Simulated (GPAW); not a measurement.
## GaGeTe (R-3m): changed settings of a GW run in GPAW

What do changed inputs do to GW on GaGeTe (R-3m)?

Program: GPAW 26.7.0. Level of theory: LDA and many-body steps on it, plane waves. Results are calculated unless marked as measured.

## (1) The starting structure

It takes space group R-3m (No. 166, trigonal). The conventional cell has a = 4.072 Å, b = 4.072 Å, c = 36.015 Å, α = 90.00°, β = 90.00°, γ = 120.00°. Ga has 1 Ge at 2.44 Å and 3 Te at 2.67 Å nearest. Nearest to Ge lie 1 Ga at 2.44 Å and 3 Ge at 2.48 Å. Nearest to Te lie 3 Ga at 2.67 Å. Farther neighbours and most contacts between anions are not listed.

As a file:

```
Ga Ge Te
1.0
     2.03608    1.17553   12.00491
    -2.03608    1.17553   12.00491
     0.00000   -2.35107   12.00491
Ga Ge Te
2 2 2
Cartesian
  0.0000 0.0000 9.1691
  0.0000 0.0000 26.8456
  0.0000 0.0000 11.6053
  0.0000 0.0000 24.4095
  0.0000 0.0000 4.0925
  0.0000 0.0000 31.9222
```

The cell and positions are those that the Materials Project relaxed with its own functionals (PBE, PBE+U or r2SCAN), kept fixed. Spin-orbit coupling is left out unless a step names it.

## (2) Base

This step: GPAW 26.7.0; G0W0 on LDA, plane waves, PAW.

G0W0 replaces the xc potential by the self-energy, built once from these orbitals. Only a window of levels is corrected, while the sums run over the empty bands that the input names.

run.py reads:

```python
import json
import numpy as np
from gpaw.mpi import world
from gpaw.response.g0w0 import G0W0

gw = G0W0('full.gpw',
    filename='gw',
    kpts=[0, 12],
    bands=(11, 15),
    ecut=48,
    nbands=130,
    integrate_gamma='WS',
    ppa=True)
gw.calculate()
res = {mode: {k: v for k, v in r.items() if k != 'sigma_eskwn'}
       for mode, r in gw.all_results.items()}

if world.rank == 0:
    with open('result.json', 'w') as f:
        json.dump(res, f, default=lambda x: x.tolist())
```

Launch:

```
$ mpirun -n 4 gpaw python run.py
```

Numbers of over 12 decimals in the logs are rounded to 6 here.

The program printed:

```text
Using integrator: PointIntegrator
FrequencyGridDescriptor(from 0.000+0.000j to 0.000+27.211j eV, 2 points)
Nonperiodic BCs:  [False False False]
Using integrator: PointIntegrator
FrequencyGridDescriptor(from 0.000+0.000j to 0.000+27.211j eV, 2 points)
Nonperiodic BCs:  [False False False]
  ___  _ _ _
 |   || | | |
 | | || | | |
 |__ ||_____|
 |___|

BZ k-points: Symmetries present (total): 12

  [... matrices ...]
64 k-points: 4 x 4 x 4 Monkhorst-Pack grid + [1/8,1/8,1/8]
13 k-points in the irreducible part of the Brillouin zone
       k-points in crystal coordinates                weights
   0:     0.00000000    0.00000000    0.00000000          1/64
   1:     0.25000000    0.00000000   -0.25000000          6/64
   2:     0.25000000    0.00000000    0.00000000          6/64
   3:     0.25000000    0.25000000   -0.25000000          6/64
   4:     0.25000000    0.25000000    0.00000000          6/64
   5:     0.25000000    0.25000000    0.25000000          2/64
   6:     0.50000000    0.00000000    0.00000000          3/64
   7:     0.50000000    0.25000000   -0.25000000          6/64
   8:     0.50000000    0.25000000    0.00000000         12/64
   9:     0.50000000    0.25000000    0.25000000          6/64
          ...
  12:     0.50000000    0.50000000    0.50000000          1/64

Distributing spins, k-points and bands (1 x 2 x 4) over 4 processes
Number of blocks: 1

Quasi particle states:
k-points (IBZ indices): [0, 12]
Band range: (11, 15)
  [... matrices ...]
Computational parameters:
Plane wave cut-off: 48 eV
Number of bands: 130
Coulomb cutoff: None
Broadening: 0.1 eV

fxc modes: GW
Kernel: RPA
Using Godby-Needs plasmon-pole approximation:
  Fitting energy: i*E0, E0 = 1.000 Hartree
Summing all q:

Calculating screened Coulomb potential
No Coulomb truncation
FrequencyGridDescriptor(from 0.000+0.000j to 0.000+27.211j eV, 2 points)
Removing empty qpoint cache files...

Calculating chi0 body with:
    Ground state adapter containing:
    Number of spins: 1
    Number of kpoints: 64
    Number of irreducible kpoints: 13
    Number of completely occupied states: 13
    Number of partially occupied states: 13
    Occupied states memory: 42.8466796875 M / cpu

    Linear response parametrization:
    q_c: [0.0, 0.0, 0.0]
    Number of frequency points: 2
    Planewave cutoff: 48.0
    Number of bands: 130
    Number of planewaves: 127
    Broadening (eta): 1e-06
    comm.size: 4
    kncomm.size: 4
    blockcomm.size: 1

    Memory estimate of potentially large arrays:
        chi0_wGG: 0.492218 M / cpu
Integrating chi0 body.

Symmetries of q_c:
    Direct symmetries (Uq -> q): 12
    Indirect symmetries (TUq -> q): 0
In total 12 allowed symmetries.

  [... matrices ...]
13 groups of equivalent kpoints. 79.6875% reduction.

Integral kind: response function
Integrating chi0 head and wings.

Symmetries of q_c:
    Direct symmetries (Uq -> q): 12
    Indirect symmetries (TUq -> q): 0
In total 12 allowed symmetries.

  [... matrices ...]
13 groups of equivalent kpoints. 79.6875% reduction.

Integral kind: response function wings

Calculating chi0 body with:
    Ground state adapter containing:
    Number of spins: 1
    Number of kpoints: 64
    Number of irreducible kpoints: 13
    Number of completely occupied states: 13
    Number of partially occupied states: 13
    Occupied states memory: 42.8466796875 M / cpu

[... the further q-points ...]

Results:
f:      Occupation numbers
eps:     KS-eigenvalues [eV]
vxc:     KS vxc [eV]
exx:     Exact exchange [eV]
sigma:   Self-energies [eV]
dsigma:  Self-energy derivatives
Z:       Renormalization factors
qp:      QP-energies [eV]

k-point 0 (0): (0.000, 0.000, 0.000)                GW
band       f     eps     vxc     exx   sigma  dsigma       Z      qp
                                                                   GW
  11   1.000   3.730 -14.139 -15.233   1.434  -0.279   0.782   3.996
  12   1.000   3.730 -14.139 -15.233   1.434  -0.279   0.782   3.996
  13   0.000   4.725 -14.254 -10.198  -2.776  -0.276   0.784   5.729
  14   0.000   5.479 -14.566 -10.256  -2.923  -0.267   0.789   6.572

k-point 1 (12): (0.500, 0.500, 0.500)                GW
band       f     eps     vxc     exx   sigma  dsigma       Z      qp
                                                                   GW
  11   1.000   3.746 -14.215 -15.306   1.435  -0.278   0.782   4.015
  12   1.000   4.350 -14.583 -15.006   0.875  -0.273   0.786   4.705
  13   0.000   4.488 -14.922 -11.014  -2.476  -0.270   0.787   5.616
  14   0.000   5.053 -14.042  -9.723  -2.953  -0.265   0.791   6.133
```

Run time: 13 min. Hardware: 4 MPI ranks of Arm Neoverse V1, shared host; peak memory 5.5 GiB.

Numbers from this step:

| Item | Value |
| --- | --- |
| G0W0 gap on the points computed | 0.9107 eV |
| least direct G0W0 gap on the computed points | 0.9107 eV |
| Z at the valence top | 0.7858 |
| Z at the conduction bottom | 0.7872 |
| starting gap on the mesh | 0.1385 eV |
| k of the valence top | 0.5, 0.5, 0.5 |
| k of the conduction bottom | 0.5, 0.5, 0.5 |

The gap on the mesh goes from 0.14 eV to 0.91 eV, a correction of +0.77 eV.

## (3) Point outside the list

run.py, as its differences from that of step 2:

```diff
@@ -7,6 +7,6 @@
     filename='gw',
-    kpts=[0, 12],
+    kpts=[18],
     bands=(11, 15),
-    ecut=48,
-    nbands=130,
+    ecut=64,
+    nbands=200,
     integrate_gamma='WS',
```

Launch:

```
$ mpirun -n 4 gpaw python run.py
```

The program printed:

```text
Using integrator: PointIntegrator
FrequencyGridDescriptor(from 0.000+0.000j to 0.000+27.211j eV, 2 points)
Nonperiodic BCs:  [False False False]
Using integrator: PointIntegrator
FrequencyGridDescriptor(from 0.000+0.000j to 0.000+27.211j eV, 2 points)
Nonperiodic BCs:  [False False False]
  ___  _ _ _
 |   || | | |
 | | || | | |
 |__ ||_____|
 |___|

--- the script ended with ---
IndexError: index 18 is out of bounds for axis 0 with size 13
```

Elapsed: 13 s, on 4 MPI ranks; peak memory 1.1 GiB.

The run stopped with an error after 13 s.

The program's words: IndexError: index 18 is out of bounds for axis 0 with size 13

The fault put into this input: point outside the list.

## (4) The runs together

Times are wall times on 4 MPI ranks of Arm Neoverse V1, shared host, good to a factor of about two.

```csv
run,mesh,bands,screening cutoff (eV),DFT gap (eV),gap on the mesh (eV),direct (eV),time
base,4×4×4,130,48,0.139,0.911,0.911,13 min
```

## (5) Results

| Property | Result |
| --- | --- |
| base | 0.911 eV |
| known limits | not at the basis limit; no spin-orbit coupling |

**Reading.** Bands and cutoff are finite, so the gap is not at the basis limit. The miss can reach some tenths of an eV and take either sign; the mesh is an error of its own. These stock PAW sets were not made for GW; the filled d or f shell of Ga, Ge and Te lies in the frozen core, which bears on start and correction. In the G0W0 run levels were corrected at 2 k points alone, so a gap called «on the mesh» is the least over those, and an edge elsewhere would be missed. The many-body steps are scalar-relativistic: spin-orbit coupling is not in them.

[Paths, hosts, dates, memory and timing lines, banners, echoed tables and standing remarks are left out of the program output.]

[Logs are printed without paths, hosts, clocks, repeated set-up lines and the standing remarks that a program may print on its own settings, such as how far it seeks lower states.]

[Runs of the session that timed out or met a known fault of the program may be left out.]

[Hosts, paths, dates, database ids (printed as entryN), source tags and the programs' standing remarks are cut or masked in the printed files.]
